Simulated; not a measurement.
# V_F (0) in a 54-atom cell of KF (Fm-3m), part 2 of 2

How does the lattice of KF (Fm-3m) respond to V_F at charge 0, and which states lie at the filling edge? The model is a cell of 54 host atoms with 1 F taken out.

Plane-wave PAW DFT, PBEsol; relaxation and single points of a defect supercell.

So far: The structure; Geometry, PBEsol.

## 3. Single point

Level of this step: plane-wave PAW DFT, PBEsol; single point of a neutral defect supercell on the structure relaxed with PBEsol; PAW set soft_1.

Defect states can disperse in a cell of this size, so the energy is taken again at a 2×2×2 shifted mesh, on the relaxed structure. This run also reports how far each state near the gap is spread, and the spin density at the nuclei.

The sampling is now a 2×2×2 shifted mesh.

q0_M1.point/input.yaml

```yaml
crystal:
  checkpoint: "../q0_M1.relax.run"
  host: checkpoint
basis:
  ecutwfc: 420
  xc_grid: 2
hamiltonian:
  xc: pbesol
  pseudopotentials: { kind: paw, paw: { folder: soft_1 }, xc_functional: pbe }
kpoints:
  mp_grid: { grid: [2, 2, 2], shift: [0.5, 0.5, 0.5] }
magnetization:
  spin_polarized: true
  initial_magnetization: 1
  spin_locking: { lock_magnetization: hard }
scf:
  occupations: { method: fermi_dirac, width: 0.01 }
  max_iter: 100
output:
  forces: true
  eigenvalues: true
  charged_corrections:
    epsilon: 2.02
    static_epsilon: 6.21
    defect_position: [0.5, 0.5, 0.5]
  eigenstates: { localisation: true }
  populations: true
  efg: {}
checkpoint:
  read: "../q0_M1.relax.run"
  write: "../q0_M1.point.run"
  compress: false
  write_wavefunctions: false
  write_every: 100000
```

Command:

```
$ dft run input.yaml --threads 4 --pin off --max-ram 7536MiB --backend cpu --events-out ev --progress --plain --runs-dir out
```

Numbers of over 12 decimals in the logs are rounded to 6 here.

Log:

```text
[...]
crystal.checkpoint: the structure is that of <dir>, a `relax` run, at its step 4: its result, under pbesol at a charge of 0 e; 53 atoms read, 0 with a starting moment; crystal.structure_sha256 for this input is
[...]
Crystal: 53 atoms, lattice volume = 1009.949 Å³
Basis set: ecut = 420 eV, 19795 PW (Γ), exchange–correlation on 160×160×160 points (8 copies of the dense FFT grid, shifted against one another)
Bands: 266, of which v1, the nominal top of the filled ones, is band 213 counted from 1 (212 counted from 0)
Symmetry: 1 space group operations
[...]
k-points: 4 of 8 (time reversal used)
[...]
Starting moments: Σ|m| = 1 μB on 53 of 53 sites; this step starts from the density that it was given
[...]
SCF iter   7: F=-61812.117493 eV  HF=-61812.117493 eV  |F-HF|=1.69e-8  |Δ(HF+E_count)|=   1.19e-6  Δρ=8.65e-7 (↑8.65e-7 ↓8.44e-7)  dr2=1.91e-8  dr2_m=6.16e-11  M=1.000 μB ∫|m|=1.009 μB  ethr=2.35e-11  ⟨swp⟩=11.4  Hψ=10661  notcnv=0
SCF 1 converged in 7 iterations: F = -61812.117493 eV  dr2 = 1.91e-8
[...]
SCF converged after 7 iterations
Stability checked in part: among states of this total moment the steps that led to this state did not find it unstable. No probe was made; neither looks for a lower state of another moment (fixed_total_moment; see scf.lower_state_search)
Magnetization: 1.0000 μB (213.0000 up, 212.0000 down)
Absolute magnetization: 1.0112 μB (∫|ρ↑−ρ↓|, with the PAW one-centre terms)
[...]
Per-site moments (μB) at R_I (Å): [(0.000374045, 1.084836), (0.000228664, 1.093792), (0.000356699, 1.092184), [... 50 left out ...]
Free energy (F): -61812.117493 eV
[...]
Internal energy: -61812.117493 eV  (E = F + TS)
E sigma→0 (E₀):  -61812.117493 eV
Fermi energy:    7.028261 (↑ 7.395323, ↓ 4.384184) eV
[...]
--- Forces (eV/Å), atoms counted from 1 ---
  atom   1  K     -0.00018679     0.00070352     0.00145184
  atom   2  F     -0.00142854    -0.00228363    -0.00257454
  [... 19 atoms left out ...]
  atom  22  F     -0.01237983     0.00378103    -0.00634885
  [... 1 atom left out ...]
  atom  24  F     -0.00396275     0.01081920    -0.01232540
  [... 3 atoms left out ...]
  atom  28  K      0.00103119    -0.00227533     0.01591361
  [... 3 atoms left out ...]
  atom  32  K     -0.00144906     0.01840182     0.00428036
  [... 1 atom left out ...]
  atom  34  K     -0.01850668     0.00321212     0.00249669
  [... 4 atoms left out ...]
  atom  39  F     -0.01319425     0.01112923    -0.00027992
  [... 3 atoms left out ...]
  atom  43  F     -0.00940190     0.00098791     0.01544207
  atom  44  K      0.01913560    -0.00903706    -0.00144945
  [... 1 atom left out ...]
  atom  46  K      0.00725273    -0.01402257     0.00573666
  [... 3 atoms left out ...]
  atom  50  K      0.00353734    -0.00170197    -0.01975469
  [... 3 atoms left out ...]
  max |Σ_I F_I| component: 6.96e-7 eV/Å
--- PAW observables at the nuclei: V_zz in 10²¹ V/m², potentials from the cell's mean, atoms counted from 1 ---
  [... 42 lines on atoms farther from the defect left out ...]
  atom  22  F  V_zz =    +0.116475   η = 0.3864   by run symmetry: allowed
            electrostatic potential = -736.114746 V   contact ρ = 3116.078794 e/Å³   contact ρ_s (e/Å³): all electrons +0.088373, valence +0.093878
  [... 2 lines on atoms farther from the defect left out ...]
  atom  24  F  V_zz =    +0.114608   η = 0.5536   by run symmetry: allowed
[...]
atom  28  K  V_zz =    +0.586860   η = 0.0325   by run symmetry: allowed
[...]
atom  32  K  V_zz =    +0.578132   η = 0.0312   by run symmetry: allowed
[...]
atom  34  K  V_zz =    +0.593055   η = 0.0532   by run symmetry: allowed
[...]
atom  39  F  V_zz =    +0.111356   η = 0.5215   by run symmetry: allowed
[...]
atom  43  F  V_zz =    +0.117921   η = 0.4492   by run symmetry: allowed
[...]
atom  44  K  V_zz =    +0.575118   η = 0.0459   by run symmetry: allowed
[...]
atom  46  K  V_zz =    +0.597837   η = 0.0615   by run symmetry: allowed
[...]
atom  50  K  V_zz =    +0.585136   η = 0.0240   by run symmetry: allowed
[...]
--- Band table (eV; the first three rows and the last of 8) ---
[...]
[... further k-points left out ...]
--- Löwdin populations: 53 sites ---
  site symbol       q [e]    m [muB]
     0      K      8.1463     0.0033
     1      F      7.7738     0.0002
  [... 19 atoms left out ...]
    21      F      7.7759     0.0040
  [... 1 atom left out ...]
    23      F      7.7760     0.0041
  [... 3 atoms left out ...]
    27      K      8.2439     0.1199
  [... 3 atoms left out ...]
    31      K      8.2440     0.1200
  [... 1 atom left out ...]
    33      K      8.2437     0.1197
  [... 4 atoms left out ...]
    38      F      7.7760     0.0041
  [... 3 atoms left out ...]
    42      F      7.7760     0.0041
    43      K      8.2438     0.1198
  [... 1 atom left out ...]
    45      K      8.2439     0.1200
  [... 3 atoms left out ...]
    49      K      8.2439     0.1199
  [... 3 atoms left out ...]
  spilling = 0.005516 (of n_electrons = 425.000000)
```

It took 3.2 min on 4 threads of Intel Xeon Platinum 8259CL at 2.50GHz (Skylake/Cascade Lake), shared host; peak memory 5.2 GiB; 11 min of CPU time.

In the SCF lines HF is the Harris–Foulkes energy and dr2 the Hartree energy of the density residual, in eV; the loop may stop once dr2 is under the threshold and the program's other checks hold. Hψ counts applications of the Hamiltonian.

Under PBEsol at a 2×2×2 shifted mesh the largest force component on this structure is 0.02 eV/Å.

From eigenstates.tsv, first k-point; energies on the run's zero. The participation number counts the atoms that a state is spread over, of 53; bands count from 0.

| spin | band | energy (eV) | occupation | participation | largest share on | share |
| --- | --- | --- | --- | --- | --- | --- |
| down | 206 | 1.347 | 1.00 | 18.7 | F20 | 0.08 |
| down | 207 | 1.349 | 1.00 | 20.8 | F35 | 0.07 |
| down | 208 | 1.349 | 1.00 | 19.7 | F45 | 0.09 |
| down | 209 | 1.349 | 1.00 | 18.7 | F8 | 0.08 |
| down | 210 | 1.386 | 1.00 | 22.0 | F35 | 0.06 |
| down | 211 | 1.386 | 1.00 | 21.8 | F47 | 0.06 |
| down | 212 | 7.370 | 0.00 | 23.6 | K28 | 0.08 |
| down | 213 | 8.439 | 0.00 | 29.4 | K28 | 0.07 |
| down | 214 | 9.179 | 0.00 | 46.7 | F53 | 0.03 |
| down | 215 | 9.505 | 0.00 | 28.3 | K50 | 0.08 |
| down | 216 | 9.506 | 0.00 | 28.3 | K46 | 0.08 |
| up | 207 | 1.347 | 1.00 | 19.3 | F10 | 0.08 |
| up | 208 | 1.347 | 1.00 | 20.7 | F47 | 0.07 |
| up | 209 | 1.347 | 1.00 | 18.5 | F8 | 0.08 |
| up | 210 | 1.384 | 1.00 | 21.7 | F35 | 0.06 |
| up | 211 | 1.385 | 1.00 | 21.6 | F47 | 0.06 |
| up | 212 | 6.604 | 1.00 | 10.2 | K28 | 0.13 |
| up | 213 | 8.104 | 0.00 | 49.1 | K28 | 0.03 |
| up | 214 | 9.037 | 0.00 | 40.5 | K32 | 0.04 |
| up | 215 | 9.219 | 0.00 | 17.9 | K28 | 0.10 |
| up | 216 | 9.221 | 0.00 | 17.9 | K46 | 0.11 |
| up | 217 | 9.596 | 0.00 | 33.1 | K44 | 0.05 |

Under PBEsol at the first k-point of a 2×2×2 shifted mesh, the highest filled state is spin up, spread over 10 of 53 atoms, and the lowest empty one, 0.77 eV above it, is spin down, spread over 24 of 53 atoms.

Löwdin populations of the atoms near the centre, and their excess over far atoms of the same element, which can also hold differences between inequivalent host sites (the log counts sites from 0):

| atom | distance from the centre (Å) | electrons | excess |
| --- | --- | --- | --- |
| K28 | 2.75 | 8.244 | 0.100 |
| K46 | 2.75 | 8.244 | 0.100 |
| K44 | 2.75 | 8.244 | 0.100 |
| K32 | 2.75 | 8.244 | 0.100 |
| K50 | 2.76 | 8.244 | 0.100 |
| K34 | 2.76 | 8.244 | 0.100 |
| F24 | 3.76 | 7.776 | 0.002 |
| F22 | 3.76 | 7.776 | 0.002 |

The atoms' spheres hold 0.13 of the 1 μB, none over 0.02 μB.

Contact couplings A = (2/3) μ0 ge μB gN μN ρs / (2S h), for each element's most abundant magnetic isotope:

| atom | isotope | distance from the centre (Å) | contact spin density (e/Å³) | A (MHz) |
| --- | --- | --- | --- | --- |
| F45 | 19F | 3.77 | 0.0884 | 55.1 |
| F10 | 19F | 3.76 | 0.0884 | 55.1 |
| F22 | 19F | 3.76 | 0.0884 | 55.1 |
| F33 | 19F | 3.77 | 0.0883 | 55.0 |
| F26 | 19F | 3.77 | 0.0882 | 55.0 |
| F29 | 19F | 3.77 | 0.0881 | 55.0 |
| F43 | 19F | 3.76 | 0.0881 | 54.9 |
| F16 | 19F | 3.76 | 0.0880 | 54.9 |
| F24 | 19F | 3.76 | 0.0878 | 54.7 |
| F39 | 19F | 3.76 | 0.0877 | 54.7 |

From the caveats of place-levels on the PBEsol run of this state at a 2×2×2 shifted mesh, each cut to its opening words:

- charge 0 (1 μB): its alignment with the host at atomic sites is doubtful: the cell is too small to show whether the defect's potential has decayed: take a larger one

## 4. What came out

| Property | Result |
| --- | --- |
| charge | 0 |
| total moment | 1.00 μB, locked in the input |
| energy gained in the first finished relaxation of this state as set up | 0.24 eV, from the randomly displaced start |
| largest displacement from the ideal sites | 0.10 Å |
| atoms nearest to the centre | K 2.75, K 2.75, K 2.75, K 2.75, K 2.76, K 2.76 Å |
| highest filled state at the first k-point | spin up, spread over 10 of 53 atoms |
| lowest empty state at the first k-point | 0.77 eV above it, spin down, spread over 24 of 53 atoms |
| largest contact hyperfine coupling | 55 MHz (19F, F45) |

**Reading.** At charge 0 the cell relaxes by 0.24 eV from its start (a figure that depends in part on that start) in its first finished relaxation; after the last one (PBEsol) atoms stand up to 0.10 Å from the ideal sites; at the first k-point the highest filled state is spread over 10 of 53 atoms and the lowest empty one lies 0.77 eV above it. place-levels (PBEsol) holds charge 0 at 1 μB, and puts (+1/0) at 4.87 eV and (0/−1) at 6.25 eV (with band filling) above the valence top, with a gap of 6.15 eV. The energy fell by 0.236 eV from the randomly displaced start; against the sites as typed, K34 ends farthest off, by 0.10 Å, once the mean shift is taken out. Keep in mind: PBEsol makes the gap too small and tends to spread out bound carriers.

[Logs are printed without paths, hosts, clocks, repeated set-up lines and the standing remarks that a program may print on its own settings, such as how far it seeks lower states.]

[Hosts, paths, dates, database ids (printed as entryN), source tags and the programs' standing remarks are cut or masked in the printed files.]

[A defect's name tells the site on which it was built; relaxed atoms can leave that site.]

[For some hosts the program warned that the k-mesh of the response run may be too coarse for force constants and the static dielectric constant; such warnings are not shown here.]
